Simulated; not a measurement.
## BN (Qingsongite): what the settings do to the optical spectrum

Settings are changed, step by step, from a base run on BN (Qingsongite).

Method: DFT, PBE, plane-wave PAW, default files, scalar-relativistic, independent-particle optical response without local fields.

This is a report of a sequence of runs, with most program output left out.

### Step 1. The structure

Symmetry: F-43m, No. 216, cubic system. Conventional cell: a = 3.615 Å, b = 3.615 Å, c = 3.615 Å, α = 90.00°, β = 90.00°, γ = 90.00°. Nearest to N lie 4 B at 1.57 Å. Nearest to B lie 4 N at 1.57 Å. Farther neighbours and most contacts between anions are not listed.

As a file:

```
N B
1.0
     0.00000    1.80750    1.80750
     1.80750    0.00000    1.80750
     1.80750    1.80750    0.00000
N B
1 1
Cartesian
  2.7113 2.7113 2.7113
  0.0000 0.0000 0.0000
```

### Step 2. Spectrum

The spectrum is a sum over vertical transitions between filled and empty bands at the fixed density, so many empty bands are needed.

input.yaml

```yaml
crystal:
  lattice:
    - [0.0, 1.8075, 1.8075]
    - [1.8075, 0.0, 1.8075]
    - [1.8075, 1.8075, 0.0]
  atoms:
    - { symbol: "N", position: [0.75, 0.75, 0.75] }
    - { symbol: B, position: [0.0, 0.0, 0.0] }
kpoints:
  mp_grid: { grid: [11, 11, 11] }
scf:
  occupations: { method: fixed }
hamiltonian:
  xc: pbe
  pseudopotentials: { kind: paw }
output:
  optics:
    e_range: [0, 14]
    de: 0.05
    sigma: 0.1
    nscf_kmesh: { grid: [12, 12, 12] }
    bands: { spectra_wanted_up_to: 14 }
```

Started as:

```
$ dft run input.yaml --threads 4 --pin off --max-ram 8192MiB --backend cpu --events-out ev --progress --plain --runs-dir out
```

Elapsed: 10 s, on 4 threads of Intel Xeon at 2.50GHz (Skylake/Cascade Lake), shared host; peak memory 0.46 GiB; 16 s of CPU time.

This step gave:

| Item | Value |
| --- | --- |
| electronic dielectric constant ε∞, mean over x, y and z (by symmetry where fewer were run) | 4.709 |
| absorption onset, first axis (α over 10⁴ cm⁻¹, or the direct gap if that lies higher) | 8.831 eV |
| main peak of Im epsilon, first axis | 12.01 eV |
| least direct gap on the mesh | 8.831 eV |
| bands summed | 10 |
| spectra valid up to | 22.67 eV |
| program's estimate of the k-sum error in Im epsilon | 0.12 % |
| electrons in the f-sum | 5.952 |

Im ε, any direction against photon energy; read off at these points:

| photon energy (eV) | Im ε, any direction |
| --- | --- |
| 8.5 | 0 |
| 9.0 | 1.78 |
| 9.5 | 4.49 |
| 10.0 | 8.06 |
| 10.5 | 8.53 |
| 11.0 | 10.1 |
| 11.5 | 13.2 |
| 12.0 | 18.2 |
| 12.5 | 12.2 |
| 13.0 | 8.55 |
| 13.5 | 6.67 |
| 14.0 | 5.47 |

The Im ε, any direction has its highest peak at 12 eV. 

### Step 3. Scissors of 0.4 eV

The gap is opened by hand; the transitions move up and the static response falls.

Changes to input.yaml since step 2:

```diff
@@ -20,2 +20,3 @@
     sigma: 0.1
+    scissors: 0.4
     nscf_kmesh: { grid: [12, 12, 12] }
```

The job ended after 10 s (4 threads; peak memory 0.46 GiB).

Read-outs, printed or worked out from the files:

* electronic dielectric constant ε∞, mean over x, y and z (by symmetry where fewer were run): 4.596
* absorption onset, first axis (α over 10⁴ cm⁻¹, or the direct gap if that lies higher): 9.231 eV
* main peak of Im epsilon, first axis: 12.41 eV
* least direct gap on the mesh: 9.231 eV
* spectra valid up to: 23.07 eV

The runs together. Table of Im ε by photon energy; read off at these points:

| photon energy (eV) | base run | scissors of 0.4 eV |
| --- | --- | --- |
| 8.50 | 0 | 0 |
| 9.00 | 1.78 | 5.1e-4 |
| 9.50 | 4.49 | 2.16 |
| 10.00 | 8.06 | 5.36 |
| 10.50 | 8.53 | 8.03 |
| 11.00 | 10.1 | 8.75 |
| 11.50 | 13.2 | 10.6 |
| 12.00 | 18.2 | 14.0 |
| 12.40 | 13.8 | 18.2 |
| 12.50 | 12.2 | 18.0 |
| 13.00 | 8.55 | 11.4 |
| 13.50 | 6.67 | 8.08 |
| 14.00 | 5.47 | 6.39 |

ε∞ goes from 4.71 to 4.60, the least direct gap goes from 8.83 to 9.23 eV, the onset goes from 8.83 to 9.23 eV and the main peak goes from 12.0 to 12.4 eV, at about the same cost.

### Step 4. Scissors of 0.8 eV

A scissors shift moves all empty bands up rigidly, as a cheap stand-in for the quasiparticle correction.

Changes to input.yaml since step 3:

```diff
@@ -20,3 +20,3 @@
     sigma: 0.1
-    scissors: 0.4
+    scissors: 0.8
     nscf_kmesh: { grid: [12, 12, 12] }
```

Run time: 8.3 s. Hardware: 4 threads; peak memory 0.46 GiB; 16 s of CPU time.

This step gave:

```
electronic dielectric constant ε∞, mean over x, y and z (by symmetry where fewer were run) : 4.491
absorption onset, first axis (α over 10⁴ cm⁻¹, or the direct gap if that lies higher)      : 9.631 eV
main peak of Im epsilon, first axis                                                        : 12.81 eV
least direct gap on the mesh                                                               : 9.631 eV
spectra valid up to                                                                        : 23.47 eV
```

The runs together. Table of Im ε by photon energy; read off at these points:

| photon energy (eV) | base run | scissors of 0.8 eV |
| --- | --- | --- |
| 8.50 | 0 | 0 |
| 9.00 | 1.78 | 0 |
| 9.50 | 4.49 | 0.0323 |
| 10.00 | 8.06 | 2.48 |
| 10.50 | 8.53 | 6.35 |
| 11.00 | 10.1 | 8.05 |
| 11.50 | 13.2 | 9.02 |
| 12.00 | 18.2 | 11.2 |
| 12.50 | 12.2 | 14.9 |
| 12.80 | 9.78 | 18.2 |
| 13.00 | 8.55 | 17.3 |
| 13.50 | 6.67 | 10.6 |
| 14.00 | 5.47 | 7.66 |

ε∞ goes from 4.71 to 4.49, the least direct gap goes from 8.83 to 9.63 eV, the onset goes from 8.83 to 9.63 eV and the main peak goes from 12.0 to 12.8 eV, at about the same cost.

### Step 5. Scissors of 1.2 eV

Changes to input.yaml since step 4:

```diff
@@ -20,3 +20,3 @@
     sigma: 0.1
-    scissors: 0.8
+    scissors: 1.2
     nscf_kmesh: { grid: [12, 12, 12] }
```

Run time: 9.1 s. Hardware: 4 threads; peak memory 0.46 GiB; 16 s of CPU time.

Numbers from this step:

- electronic dielectric constant ε∞, mean over x, y and z (by symmetry where fewer were run): 4.392
- absorption onset, first axis (α over 10⁴ cm⁻¹, or the direct gap if that lies higher): 10.03 eV
- main peak of Im epsilon, first axis: 13.21 eV
- least direct gap on the mesh: 10.03 eV
- spectra valid up to: 23.87 eV

The runs together. The Im ε by photon energy; read off at these points:

| photon energy (eV) | base run | scissors of 1.2 eV |
| --- | --- | --- |
| 8.50 | 0 | 0 |
| 9.00 | 1.78 | 0 |
| 9.50 | 4.49 | 0 |
| 10.00 | 8.06 | 0.380 |
| 10.50 | 8.53 | 2.86 |
| 11.00 | 10.1 | 7.57 |
| 11.50 | 13.2 | 8.16 |
| 12.00 | 18.2 | 9.34 |
| 12.50 | 12.2 | 11.8 |
| 13.00 | 8.55 | 16.1 |
| 13.20 | 7.66 | 18.2 |
| 13.50 | 6.67 | 15.9 |
| 14.00 | 5.47 | 9.78 |

ε∞ goes from 4.71 to 4.39, the least direct gap goes from 8.83 to 10.0 eV and the onset goes from 8.83 to 10.0 eV, at about the same cost.

### Step 6. Scissors of 1.6 eV

Changes to input.yaml since step 5:

```diff
@@ -20,3 +20,3 @@
     sigma: 0.1
-    scissors: 1.2
+    scissors: 1.6
     nscf_kmesh: { grid: [12, 12, 12] }
```

Elapsed: 9.6 s, on 4 threads; peak memory 0.46 GiB.

Read-outs, printed or worked out from the files:

```
electronic dielectric constant ε∞, mean over x, y and z (by symmetry where fewer were run) : 4.299
absorption onset, first axis (α over 10⁴ cm⁻¹, or the direct gap if that lies higher)      : 10.43 eV
main peak of Im epsilon, first axis                                                        : 13.61 eV
least direct gap on the mesh                                                               : 10.43 eV
spectra valid up to                                                                        : 24.27 eV
```

The Im ε has structure finer than the step of the table below, so its rows give means over 0.5 eV, whole bins alone (the curve runs from 0 to 14 eV). Peaks (eV: height): base run 12.00: 18.2; scissors of 1.6 eV 13.60: 18.2.

The runs together. Im ε against photon energy; means over each step:

| photon energy (eV) | base run | scissors of 1.6 eV |
| --- | --- | --- |
| 8.0 | 0 | 0 |
| 8.5 | 0.0105 | 0 |
| 9.0 | 1.60 | 0 |
| 9.5 | 4.53 | 0 |
| 10.0 | 7.96 | 3.1e-4 |
| 10.5 | 8.56 | 1.11 |
| 11.0 | 10.2 | 3.76 |
| 11.5 | 13.3 | 7.62 |
| 12.0 | 17.4 | 8.37 |
| 12.5 | 12.8 | 9.76 |
| 13.0 | 8.64 | 12.5 |
| 13.5 | 6.69 | 16.9 |

ε∞ goes from 4.71 to 4.30, the least direct gap goes from 8.83 to 10.4 eV and the onset goes from 8.83 to 10.4 eV, at about the same cost.

### Step 7. Scissors of 2 eV

Changes to input.yaml since step 6:

```diff
@@ -20,3 +20,3 @@
     sigma: 0.1
-    scissors: 1.6
+    scissors: 2.0
     nscf_kmesh: { grid: [12, 12, 12] }
```

Wall time 8.2 s (4 threads); peak memory 0.45 GiB.

Numbers from this step:

```
electronic dielectric constant ε∞, mean over x, y and z (by symmetry where fewer were run) : 4.211
absorption onset, first axis (α over 10⁴ cm⁻¹, or the direct gap if that lies higher)      : 10.83 eV
least direct gap on the mesh                                                               : 10.83 eV
bands summed                                                                               : 9
spectra valid up to                                                                        : 22.24 eV
electrons in the f-sum                                                                     : 5.582
```

The runs together. Table of Im ε by photon energy; read off at these points:

| photon energy (eV) | base run | scissors of 2 eV |
| --- | --- | --- |
| 8.5 | 0 | 0 |
| 9.0 | 1.78 | 0 |
| 9.5 | 4.49 | 0 |
| 10.0 | 8.06 | 0 |
| 10.5 | 8.53 | 0 |
| 11.0 | 10.1 | 1.78 |
| 11.5 | 13.2 | 4.49 |
| 12.0 | 18.2 | 8.06 |
| 12.5 | 12.2 | 8.53 |
| 13.0 | 8.55 | 10.1 |
| 13.5 | 6.67 | 13.2 |
| 14.0 | 5.47 | 18.2 |

ε∞ goes from 4.71 to 4.21, the least direct gap goes from 8.83 to 10.8 eV and the onset goes from 8.83 to 10.8 eV, at about the same cost.

### Step 8. Runs side by side

Times are for 4 threads of Intel Xeon at 2.50GHz (Skylake/Cascade Lake), shared host. The runs compared:

| no. | run | electronic dielectric constant ε∞, mean over x, y and z (by symmetry where fewer were run) | absorption onset, first axis (α over 10⁴ cm⁻¹, or the direct gap if that lies higher) (eV) | time | memory (GiB) |
| --- | --- | --- | --- | --- | --- |
| 1 | spectrum | 4.709 | 8.831 | 10 s | 0.46 |
| 2 | scissors of 0.4 eV | 4.596 | 9.231 | 10 s | 0.46 |
| 3 | scissors of 0.8 eV | 4.491 | 9.631 | 8.3 s | 0.46 |
| 4 | scissors of 1.2 eV | 4.392 | 10.03 | 9.1 s | 0.46 |
| 5 | scissors of 1.6 eV | 4.299 | 10.43 | 9.6 s | 0.46 |
| 6 | scissors of 2 eV | 4.211 | 10.83 | 8.2 s | 0.45 |

### Step 9. Outcome

* electronic dielectric constant ε∞, mean over x, y and z (by symmetry where fewer were run) (independent particles): 4.71
* absorption onset, first axis (α over 10⁴ cm⁻¹, or the direct gap if that lies higher): 8.83 eV
* main peak of Im epsilon, first axis: 12.0 eV

In words: ε∞ moves most in “scissors of 2 eV” (-11 %), “scissors of 1.6 eV” (-9 %) and “scissors of 1.2 eV” (-7 %). Lines 0.1 eV wide carry a tail of absorption under the direct gap, past the threshold already at 8.72 eV. Across the runs of step 8 the electronic dielectric constant ε∞, mean over x, y and z (by symmetry where fewer were run) runs from 4.21 (scissors of 2 eV) to 4.71 (spectrum). Excitons and phonon-assisted transitions are missing, and so are local fields; PBE gaps are as a rule too small, which pulls the onset down and ε∞ up. In the base run ε includes the program's bounded estimate of what the bands above those summed add.

[Logs are printed without paths, hosts, clocks, repeated set-up lines and the standing remarks that a program may print on its own settings, such as how far it seeks lower states.]

[Hosts, paths, dates, database ids (printed as entryN), source tags and the programs' standing remarks are cut or masked in the printed files.]
